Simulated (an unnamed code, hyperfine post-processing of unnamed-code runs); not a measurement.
# VCl2O: paramagnetic NMR shifts

Aim: the shifts that the unpaired electrons of V give to the NMR lines of 17O and 35Cl in VCl2O at 340 K.

Program: the unnamed code. Level of theory: DFT, PBEsol+U, plane-wave PAW, default files (PAW set soft_2), collinear spin, scalar-relativistic. Results are calculated unless marked as measured.

In doubt: where a d or f shell is part filled, a hybrid can land on a higher state (unnamed code), so the values of those runs are not to be relied on.

## (1) Set-up

It takes space group Immm (No. 71, orthorhombic). Conventional cell: a = 3.518 Å, b = 3.642 Å, c = 13.089 Å, α = 90.00°, β = 90.00°, γ = 90.00°. Nearest to V lie 2 O at 1.82 Å and 4 Cl at 2.39 Å. Nearest to Cl lie 2 V at 2.39 Å. O has 2 V at 1.82 Å nearest. Farther neighbours and most contacts between anions are not listed.

The cell is a computed entry of the Materials Project; it need not be the form that is stable at ambient conditions. The run's cell holds 8 atoms, a multiple of the primitive cell, so that one ion can be reversed against another. The atoms were relaxed beforehand at this level of theory at fixed cell, with all moments parallel.

## (2) All moments parallel

With all V moments parallel, the spin density at each nucleus is that of the fully magnetised paramagnet. A Hubbard U holds the open shell closer to the ion than the plain functional does, which changes how much spin reaches the ligands.

Contents of input.yaml:

```yaml
crystal:
  lattice:
    - [7.035776, 0.0, 0.0]
    - [0.0, -3.64216, 0.0]
    - [-1.758944, 1.82108, -6.544549]
  atoms:
    - { symbol: V, position: [0.0, 0.5, 0.0], spin: 1.0 }
    - { symbol: V, position: [0.5, 0.5, 0.0], spin: 1.0 }
    - { symbol: Cl, position: [0.3120478511, 0.6240957062, 0.2481914124] }
    - { symbol: Cl, position: [0.8120478511, 0.6240957062, 0.2481914124] }
    - { symbol: Cl, position: [0.1879521489, 0.3759042938, 0.7518085876] }
    - { symbol: Cl, position: [0.6879521489, 0.3759042938, 0.7518085876] }
    - { symbol: O, position: [0.0, 0.0, 0.0] }
    - { symbol: O, position: [0.5, 0.0, 0.0] }
magnetization:
  spin_polarized: true
kpoints:
  mp_grid: { grid: [4, 6, 6] }
scf:
  lower_state_search: "off"
  occupations: { method: fermi_dirac, width: 0.02 }
hamiltonian:
  xc: pbesol
  hubbard: [{ species: V, l: d, u_eff: 3.25 }]
output:
  efg:
    contact_densities: true
    quadrupole_moments_barn: { V: -0.052, Cl: -0.08112, O: -0.02558 }
  forces: false
  write_density: true
  write_potential: true
  elf: true
  volumetric_format: npy
```

Started as:

```sh
dft run input.yaml --threads 4 --pin off --max-ram 8192MiB --backend cpu --events-out ev --progress --plain --runs-dir out
```

Numbers of over 12 decimals in the logs are rounded to 6 here.

Output:

```text
[a pick of lines, long numbers rounded; other set-up, energy and force rows are left out]
Functional definition: PBEsol
Crystal: 8 atoms, lattice volume = 167.707 Å³
Basis set: ecut = 420 eV, 3269 PW (Γ)
Symmetry: 8 space group operations
Magnetic group: BNS 71.533 (UNI 631), of the structure as read, at distance tolerance 5.5e-5 Å
k-points: 47 of 144
Functional: x = pbesol(κ = 0.804, μ = 0.123457), c = pbesol(β = 0.046)
SCF iter   1: F=—  HF=-11137.525021 eV  |F-HF|=—  |Δ(HF+E_count)|=         —  Δρ=4.38e-2 (↑4.38e-2 ↓2.16e-2)  dr2=1.24e1  dr2_m=5.27e-1  M=2.000 μB ∫|m|=3.454 μB  β_m=1.00  ethr=3.10e-3  ⟨swp⟩=7.6  Hψ=15810  notcnv=0
preconditioner: auto → none  [metal: Δε(μ)=0.003 eV  Ē_g=7.741 eV  σ=0.020 eV  W_gap=0.04  n_scr=40 (ndim 8)  ℏωp=20.3 eV  f_vac=0.151  D(μ)=5.49/eV (n_scr^D=42)  sad-step TF]
SCF iter   2: F=—  HF=-11137.162222 eV  |F-HF|=—  |Δ(HF+E_count)|=   3.63e-1  Δρ=1.92e-2 (↑1.92e-2 ↓1.40e-2)  dr2=2.63e0  dr2_m=3.85e-2  M=2.000 μB ∫|m|=3.438 μB  β_m=0.30  ethr=3.10e-3  ⟨swp⟩=3.6  Hψ=8126  notcnv=0  defer=203
preconditioner: auto → Kerker (q_TF=auto, 2.336 Å⁻¹)  [metal: Δε(μ)=0.027 eV  Ē_g=8.488 eV  σ=0.020 eV  W_gap=0.32  n_scr=40 (ndim 8)  ℏωp=20.3 eV  f_vac=0.143  D(μ)=2.37/eV (n_scr^D=8)]
SCF iter   3: F=—  HF=-11137.327309 eV  |F-HF|=—  |Δ(HF+E_count)|=   1.65e-1  Δρ=1.38e-2 (↑1.38e-2 ↓8.80e-3)  dr2=1.40e0  dr2_m=3.12e-2  M=2.000 μB ∫|m|=3.456 μB  β_m=1.00  ethr=3.10e-3  ⟨swp⟩=2.1  Hψ=5217  notcnv=0  defer=203
SCF iter   4: F=—  HF=-11137.332407 eV  |F-HF|=—  |Δ(HF+E_count)|=   5.10e-3  Δρ=5.16e-3 (↑5.16e-3 ↓3.85e-3)  dr2=2.91e-1  dr2_m=2.47e-3  M=2.000 μB ∫|m|=3.394 μB  β_m=0.30  ethr=2.11e-3  ⟨swp⟩=2.9  Hψ=7085  notcnv=0  defer=261
SCF iter   5: F=—  HF=-11137.428511 eV  |F-HF|=—  |Δ(HF+E_count)|=   9.61e-2  Δρ=3.64e-3 (↑3.64e-3 ↓3.10e-3)  dr2=1.06e-1  dr2_m=2.83e-3  M=2.000 μB ∫|m|=3.317 μB  β_m=0.30  ethr=4.41e-4  ⟨swp⟩=2.2  Hψ=5875  notcnv=0  defer=261
SCF iter   6: F=—  HF=-11137.499850 eV  |F-HF|=—  |Δ(HF+E_count)|=   7.13e-2  Δρ=3.00e-3 (↑2.07e-3 ↓3.00e-3)  dr2=6.25e-2  dr2_m=8.93e-4  M=2.000 μB ∫|m|=3.325 μB  β_m=1.00  ethr=1.60e-4  ⟨swp⟩=2.0  Hψ=6170  notcnv=0  defer=261
SCF iter   7: F=—  HF=-11137.543522 eV  |F-HF|=—  |Δ(HF+E_count)|=   4.37e-2  Δρ=1.63e-3 (↑1.15e-3 ↓1.63e-3)  dr2=1.70e-2  dr2_m=5.53e-4  M=2.000 μB ∫|m|=3.258 μB  β_m=0.30  ethr=9.47e-5  ⟨swp⟩=2.1  Hψ=4866  notcnv=0  defer=261
SCF iter   8: F=—  HF=-11137.573989 eV  |F-HF|=—  |Δ(HF+E_count)|=   3.05e-2  Δρ=1.76e-3 (↑1.76e-3 ↓9.42e-4)  dr2=8.24e-3  dr2_m=1.30e-3  M=2.000 μB ∫|m|=3.211 μB  β_m=0.30  ethr=2.57e-5  ⟨swp⟩=2.3  Hψ=6120  notcnv=0  defer=261
SCF iter   9: F=—  HF=-11137.585712 eV  |F-HF|=—  |Δ(HF+E_count)|=   1.17e-2  Δρ=1.41e-3 (↑1.41e-3 ↓5.18e-4)  dr2=3.20e-3  dr2_m=1.13e-3  M=2.000 μB ∫|m|=3.186 μB  β_m=0.30  ethr=1.25e-5  ⟨swp⟩=2.2  Hψ=6031  notcnv=0  defer=261
SCF iter  10: F=—  HF=-11137.592364 eV  |F-HF|=—  |Δ(HF+E_count)|=   6.65e-3  Δρ=8.27e-4 (↑6.67e-4 ↓8.27e-4)  dr2=3.51e-4  dr2_m=7.57e-4  M=2.000 μB ∫|m|=3.172 μB  β_m=0.30  ethr=4.85e-6  ⟨swp⟩=2.2  Hψ=6371  notcnv=0  defer=262
[...]
SCF iter  12: F=—  HF=-11137.597580 eV  |F-HF|=—  |Δ(HF+E_count)|=   1.87e-3  Δρ=8.43e-4 (↑8.43e-4 ↓5.68e-4)  dr2=2.14e-4  dr2_m=7.55e-4  M=2.000 μB ∫|m|=3.131 μB  β_m=0.30  ethr=1.53e-7  ⟨swp⟩=2.4  Hψ=6550  notcnv=0  defer=262
SCF iter  13: F=—  HF=-11137.598678 eV  |F-HF|=—  |Δ(HF+E_count)|=   1.10e-3  Δρ=6.98e-4 (↑5.03e-4 ↓6.98e-4)  dr2=6.79e-5  dr2_m=5.50e-4  M=2.000 μB ∫|m|=3.119 μB  β_m=0.30  ethr=1.53e-7  ⟨swp⟩=2.1  Hψ=6595  notcnv=0  defer=262
SCF iter  14: F=—  HF=-11137.599332 eV  |F-HF|=—  |Δ(HF+E_count)|=   6.53e-4  Δρ=6.70e-4 (↑6.70e-4 ↓5.02e-4)  dr2=7.15e-5  dr2_m=5.27e-4  M=2.000 μB ∫|m|=3.103 μB  β_m=0.30  ethr=1.03e-7  ⟨swp⟩=2.0  Hψ=6186  notcnv=0  defer=262
SCF iter  15: F=—  HF=-11137.599752 eV  |F-HF|=—  |Δ(HF+E_count)|=   4.21e-4  Δρ=5.68e-4 (↑5.68e-4 ↓4.85e-4)  dr2=2.85e-5  dr2_m=4.24e-4  M=2.000 μB ∫|m|=3.092 μB  β_m=0.48  ethr=1.03e-7  ⟨swp⟩=2.0  Hψ=4921  notcnv=0  defer=262
SCF iter  16: F=—  HF=-11137.600572 eV  |F-HF|=—  |Δ(HF+E_count)|=   8.19e-4  Δρ=4.89e-4 (↑4.89e-4 ↓1.74e-4)  dr2=2.01e-4  dr2_m=1.68e-4  M=2.000 μB ∫|m|=3.047 μB  β_m=0.66  ethr=4.32e-8  ⟨swp⟩=2.5  Hψ=7078  notcnv=0  defer=264
SCF iter  17: F=—  HF=-11137.600745 eV  |F-HF|=—  |Δ(HF+E_count)|=   1.74e-4  Δρ=2.13e-4 (↑6.74e-5 ↓2.13e-4)  dr2=1.11e-4  dr2_m=1.25e-5  M=2.000 μB ∫|m|=3.015 μB  β_m=0.75  ethr=4.32e-8  ⟨swp⟩=2.5  Hψ=7696  notcnv=0  defer=268
SCF iter  18: F=—  HF=-11137.600767 eV  |F-HF|=—  |Δ(HF+E_count)|=   2.12e-5  Δρ=7.00e-5 (↑1.17e-5 ↓7.00e-5)  dr2=8.86e-6  dr2_m=1.52e-6  M=2.000 μB ∫|m|=3.007 μB  β_m=0.86  ethr=4.32e-8  ⟨swp⟩=2.1  Hψ=6463  notcnv=0  defer=268
SCF iter  19: F=—  HF=-11137.600768 eV  |F-HF|=—  |Δ(HF+E_count)|=   1.73e-6  Δρ=2.14e-5 (↑2.14e-5 ↓5.33e-6)  dr2=1.00e-6  dr2_m=1.41e-7  M=2.000 μB ∫|m|=3.004 μB  β_m=0.77  ethr=1.34e-8  ⟨swp⟩=2.1  Hψ=5369  notcnv=0  defer=268
SCF iter  20: F=-11137.600768 eV  HF=-11137.600768 eV  |F-HF|=1.75e-8  |Δ(HF+E_count)|=   9.06e-8  Δρ=5.25e-6 (↑5.25e-6 ↓4.60e-6)  dr2=3.75e-8  dr2_m=3.09e-8  M=2.000 μB ∫|m|=3.003 μB  β_m=0.88  ethr=1.52e-10  ⟨swp⟩=7.3  Hψ=12695  notcnv=0
SCF iter  21: F=-11137.600768 eV  HF=-11137.600768 eV  |F-HF|=5.38e-10  |Δ(HF+E_count)|=   5.62e-8  Δρ=9.08e-7 (↑9.08e-7 ↓5.38e-7)  dr2=3.75e-9  dr2_m=5.11e-10  M=2.000 μB ∫|m|=3.003 μB  ethr=5.68e-11  ⟨swp⟩=1.0  Hψ=10734  notcnv=0
SCF 1 converged in 21 iterations: F = -11137.600768 eV  dr2 = 3.75e-9
SCF converged after 21 iterations
Magnetization: 2.0000 μB (34.0000 up, 32.0000 down)
Absolute magnetization: 3.0029 μB (∫|ρ↑−ρ↓|, with the PAW one-centre terms)
Per-site moments (μB) at R_I (Å): [(0.864769, 0.7511955), (0.864769, 0.7511955), (-0.032891, 0.987611), (-0.032891, 0.987611), (-0.032891, 0.987611), (-0.032891, 0.987611), (-0.140721, 0.7511955), (-0.140721, 0.7511955)]
Free energy (F): -11137.600768 eV
Fermi energy:    3.038521 eV
--- PAW observables at the nuclei: V_zz in 10²¹ V/m², potentials from the cell's mean, atoms counted from 1 ---
  atom   1  V  V_zz =    -6.458266   η = 0.1550   by run symmetry: allowed   C_q = +8.1203 MHz
            electrostatic potential = -2682.752661 V   contact ρ = 65843.795566 e/Å³   contact ρ_s (e/Å³): all electrons -0.614868, valence +1.370430
  atom   2  V  V_zz =    -6.458266   η = 0.1550   by run symmetry: allowed   C_q = +8.1203 MHz
            electrostatic potential = -2682.752661 V   contact ρ = 65843.795566 e/Å³   contact ρ_s (e/Å³): all electrons -0.614868, valence +1.370430
  atom   3  Cl V_zz =   -12.132862   η = 0.4386   by run symmetry: allowed   C_q = +23.7983 MHz
            electrostatic potential = -1772.999496 V   contact ρ = 24018.758385 e/Å³   contact ρ_s (e/Å³): all electrons -0.032193, valence -0.049488
  atom   4  Cl V_zz =   -12.132862   η = 0.4386   by run symmetry: allowed   C_q = +23.7983 MHz
            electrostatic potential = -1772.999496 V   contact ρ = 24018.758385 e/Å³   contact ρ_s (e/Å³): all electrons -0.032193, valence -0.049488
  atom   5  Cl V_zz =   -12.132862   η = 0.4386   by run symmetry: allowed   C_q = +23.7983 MHz
            electrostatic potential = -1772.999496 V   contact ρ = 24018.758385 e/Å³   contact ρ_s (e/Å³): all electrons -0.032193, valence -0.049488
  atom   6  Cl V_zz =   -12.132862   η = 0.4386   by run symmetry: allowed   C_q = +23.7983 MHz
            electrostatic potential = -1772.999496 V   contact ρ = 24018.758385 e/Å³   contact ρ_s (e/Å³): all electrons -0.032193, valence -0.049488
  atom   7  O  V_zz =    +0.562564   η = 0.0091   by run symmetry: allowed   C_q = -0.3480 MHz
            electrostatic potential = -618.052737 V   contact ρ = 2145.374023 e/Å³   contact ρ_s (e/Å³): all electrons -0.216050, valence -0.477259
  atom   8  O  V_zz =    +0.562564   η = 0.0091   by run symmetry: allowed   C_q = -0.3480 MHz
            electrostatic potential = -618.052737 V   contact ρ = 2145.374023 e/Å³   contact ρ_s (e/Å³): all electrons -0.216050, valence -0.477259
--- Band table (eV; the first three rows and the last of 94) ---
  k-point 0 ↑: bands = ["-62.2533", "-62.2515", "-36.3298", "-36.3277", "-36.0791", "-36.0630", "-36.0576", "-36.0461", "-14.3837", "-14.2319", "-11.3050", "-10.9714", "-10.8783", "-10.8073", "-1.7201", "-1.4999", "-0.9225", "-0.6119", "-0.0500", "0.2107", "0.5397", "0.5971", "0.7039", "0.8589", "1.3591", "1.4191", "1.5070", "1.5829", "1.9104", "2.1377", "2.1649", "2.3272", "2.4084", "2.4658", "3.4888", "3.5969", "4.2610", "4.2948", "5.4873", "5.5073", "5.8602", "5.9233"]
  k-point 1 ↑: bands = ["-62.2534", "-62.2515", "-36.3298", "-36.3277", "-36.0791", "-36.0630", "-36.0576", "-36.0461", "-14.3833", "-14.2319", "-11.2910", "-10.9714", "-10.8966", "-10.8073", "-1.6552", "-1.5036", "-0.9012", "-0.6326", "-0.0417", "0.2069", "0.5426", "0.5892", "0.7039", "0.8125", "1.3591", "1.4340", "1.5239", "1.5823", "1.9180", "2.0259", "2.1574", "2.3271", "2.3984", "2.4457", "3.4889", "3.5969", "4.2610", "4.3046", "5.5206", "5.5472", "5.8824", "5.9094"]
  k-point 2 ↑: bands = ["-62.2534", "-62.2515", "-36.3298", "-36.3277", "-36.0791", "-36.0630", "-36.0576", "-36.0461", "-14.3827", "-14.2319", "-11.2585", "-10.9714", "-10.9375", "-10.8073", "-1.5116", "-1.5036", "-0.9012", "-0.6326", "-0.0243", "0.1998", "0.5426", "0.5726", "0.6953", "0.7039", "1.3591", "1.4853", "1.5595", "1.5823", "1.8050", "1.9180", "2.1574", "2.3271", "2.3788", "2.4041", "3.4889", "3.5969", "4.2610", "4.3239", "5.5206", "5.6516", "5.9094", "5.9270"]
  k-point 46 ↓: bands = ["-61.0965", "-61.0965", "-35.7569", "-35.7569", "-34.6757", "-34.6757", "-34.6398", "-34.6398", "-13.5465", "-13.5465", "-11.0404", "-11.0404", "-10.7257", "-10.7257", "-2.7018", "-2.7018", "-0.8764", "-0.8754", "-0.6990", "-0.6954", "-0.2674", "-0.2627", "-0.0175", "-0.0156", "0.1971", "0.1993", "1.3557", "1.3736", "1.6069", "1.6345", "1.7092", "1.7212", "6.2592", "6.2598", "6.3803", "6.3804", "6.7063", "6.7069", "6.7365", "6.7371", "8.5604", "8.5610"]
Occupation matrices written to <dir>
```

Run time: 19 s. Hardware: 4 threads of Arm Neoverse V2, shared host; peak memory 0.92 GiB.

The cell holds 2.00 μB on 2 V, so S = 0.50. The contact field is B = (2μ₀/3) μB ρ_s, 7.769 T for 1 e/Å³, and A_iso = γB/(2πS) sums over all ions. The valence part leaves out the polarisation of the shells that the files keep in the core (H has none; for Li and Na most or all inner electrons count as valence):

```
site  atom  atoms in cell               links to V  field (T)  valence part (T)  A_iso (MHz)
   O     7              2  bonded to 2 V at 1.82 Å      -1.68             -3.71         19.4
  Cl     3              4  bonded to 2 V at 2.39 Å     -0.250            -0.384        -2.09
```

Spin density in the ab plane at fractional z = 0.000, with atoms of V and O within 0.2 Å of it.

Ten even steps from '_' (-0.2 e/Å³) to '@' (1.3 e/Å³), each cell a mean:
```
____..............______..............__
........................................
........................................
----::........::--------::........::----
@@##==::......::**%%@@##==::......::**%%
**++--........::==****++--........::==**
..::............::::..::............::::
........................................
__..................__..................
____..............______..............__
```
Columns run along a (7.0 Å), rows up along b (3.6 Å). Atoms in or near the plane, at fractional coordinates: V at (0.00, 0.50), V at (0.50, 0.50), O at (0.00, 0.00), O at (0.50, 0.00).

## (3) Reversing single moments

Above the ordering point the moments are not free: their couplings set the Weiss constant, which scales every shift. Reversing one ion measures these couplings, and shows at once how much of each shift that ion sends.

input.yaml: that of step 2 with these lines changed.

```diff
@@ -6,4 +6,4 @@
   atoms:
-    - { symbol: V, position: [0.0, 0.5, 0.0], spin: 1.0 }
-    - { symbol: V, position: [0.5, 0.5, 0.0], spin: 1.0 }
+    - { symbol: V, position: [0.0, 0.5, 0.0], spin: -0.9 }
+    - { symbol: V, position: [0.5, 0.5, 0.0], spin: 0.9 }
     - { symbol: Cl, position: [0.3120478511, 0.6240957062, 0.2481914124] }
@@ -29,5 +29 @@
   forces: false
-  write_density: true
-  write_potential: true
-  elf: true
-  volumetric_format: npy
```

Output:

```text
[a pick of lines, long numbers rounded; other set-up, energy and force rows are left out]
[...]
atom   1  V  V_zz =    -6.440665   η = 0.0721   by run symmetry: allowed   C_q = +8.0982 MHz
[...]
atom   2  V  V_zz =    -6.440665   η = 0.0721   by run symmetry: allowed   C_q = +8.0982 MHz
[...]
atom   3  Cl V_zz =   -12.052820   η = 0.4533   by run symmetry: allowed   C_q = +23.6413 MHz
[...]
atom   4  Cl V_zz =   -12.052820   η = 0.4533   by run symmetry: allowed   C_q = +23.6413 MHz
[...]
atom   5  Cl V_zz =   -12.052820   η = 0.4533   by run symmetry: allowed   C_q = +23.6413 MHz
[...]
atom   6  Cl V_zz =   -12.052820   η = 0.4533   by run symmetry: allowed   C_q = +23.6413 MHz
[...]
atom   7  O  V_zz =    +0.582483   η = 0.0737   by run symmetry: allowed   C_q = -0.3603 MHz
[...]
atom   8  O  V_zz =    +0.582483   η = 0.0737   by run symmetry: allowed   C_q = -0.3603 MHz
[...]
Occupation matrices written to <dir>
```

The job ended after 9.3 s (4 threads; peak memory 0.91 GiB; 35 s of CPU time).

The parallel state has -11137.6008 eV at zero smearing. Each flip reverses one ion with all its periodic images. It gives an energy and, by half the change of the contact field, the share of that set of ions in each shift at 340 K (ppm; atoms of one site can get unlike shares):

```
atom reversed  energy (eV)  change (meV)             O           Cl
           V1  -11137.5887          12.0  -3090 / -222  -275 / -219
```

In mean-field theory Θ = ΔE (S + 1) / (6 S k_B): Θ = 70 K. Couplings between an ion and its own images are missing, and in this cell images lie no farther than 1.2 times the shortest distance between magnetic ions, so couplings that may matter are lost and this Θ is not relied on. Θ = 0 is used for the shifts.

## (4) The ladder of functionals

Spin transfer to the ligands hangs on how far the functional delocalises the open shell, so other levels show how much the fields depend on it.

Contact fields (T) with all moments parallel; times on 4 threads of Arm Neoverse V2, shared host. HSE06 ran on a 3×4×4 mesh, against 4×6×6 for the first row. r2SCANh ran on a 3×4×4 mesh, against 4×6×6 for the first row. Each level takes the cutoff that its files ask for.

```
              level  moment (μB)     time      O       Cl
PBEsol +U V 3.25 eV         2.00     19 s  -1.68   -0.250
   PBEsol +U V 4 eV         2.00     21 s  -1.86   -0.332
             r2SCAN         2.00     36 s  -1.96    0.234
   HSE06 (in doubt)         2.00     77 s  -1.88  -0.0316
 r2SCANh (in doubt)         2.00  1.9 min  -2.30    0.154
```

## (5) Scaling to the paramagnet

The shift is δ = B · g μB (S + 1) / (3 k_B (T − Θ)) with g = 2; at 340 K and Θ = 0 K one tesla gives 1976 ppm. The anisotropy is a sum over point dipoles on the V ions, scaled alike; on atoms bound to V, spin in their own p shell adds an anisotropy that this leaves out.

```
site  nucleus  δ_iso (ppm)  with the calculated Θ  reduced anisotropy (ppm)  asymmetry
   O      17O        -3320                  -4170                      1200       0.20
  Cl     35Cl         -494                   -622                      -212       0.27
```

The reduced anisotropy is δ_zz − δ_iso, with zz the principal value farthest from δ_iso. The Weiss constant adds its own doubt: exchange couplings from semilocal functionals with a U can miss even their sign, and a Θ lower by 100 K would lower every shift by 23 %.

17O MAS at 9.4 T (54.3 MHz), 62.5 kHz, 340 K; contact and dipolar shift alone, no orbital or quadrupolar part; lines under 1.5 % of the strongest are left out. NMR lines, with heights relative to the strongest:

```
position (ppm)     label  intensity
       -4467.7      O -1        8.8
       -3316.2  O centre        100
       -2164.8      O +1        6.6
       -1013.3      O +2        1.7
```

## (6) Summary of results

```json
{"spin of V": "0.50", "Weiss constant, mean field (rough, not used)": "70 K", "17O contact shift at 340 K, Θ = 0 K": "-3320 ppm", "35Cl contact shift at 340 K, Θ = 0 K": "-494 ppm"}
```

What this shows: At 340 K the V moments shift 17O on O by -3320 ppm and 35Cl on Cl by -494 ppm, scaled with a pure Curie law. No measured Weiss constant is at hand, and the one from single flips is too rough to scale with, so the shifts are given for a pure Curie law; each 30 K of Θ would move them by about 9 %. The calculated Θ of 70 K would multiply them by 1.26. Over the levels shown that keep the moment and carry no mark, the field at O runs from -1.96 T (r2SCAN) to -1.68 T (PBEsol +U V 3.25 eV); among the sites in the table it changes sign at Cl. On Cl the levels differ even in sign, so neither size nor sign of that shift is settled. 2 further runs of this session (trial settings, or flips that did not finish) are not shown. All this holds only well above the ordering temperature and the strongest exchange, neither of which is computed. The orbital (chemical) shift and the pseudocontact shift from g anisotropy are not included. The moment is taken as spin only; V in this state can carry an orbital part, which tends to lower the real effective moment. For anions bound to the magnetic ion the point-dipole anisotropy lacks the spin in their own p orbitals, and their lines are broad and relax fast. On O and Cl total and valence fields differ by over a quarter of the total (by up to 1.2 times the total); that core part hangs on the functional and on the program's treatment of the cores, and where it exceeds the total neither size nor sign of the shift is settled. The dipole sum is for a spherical crystallite; bulk susceptibility, which broadens real lines, and quadrupolar couplings are left out.

[Logs are printed without paths, hosts, clocks, repeated set-up lines and the standing remarks that a program may print on its own settings, such as how far it seeks lower states.]

[Hosts, paths, dates, database ids (printed as entryN), source tags and the programs' standing remarks are cut or masked in the printed files.]
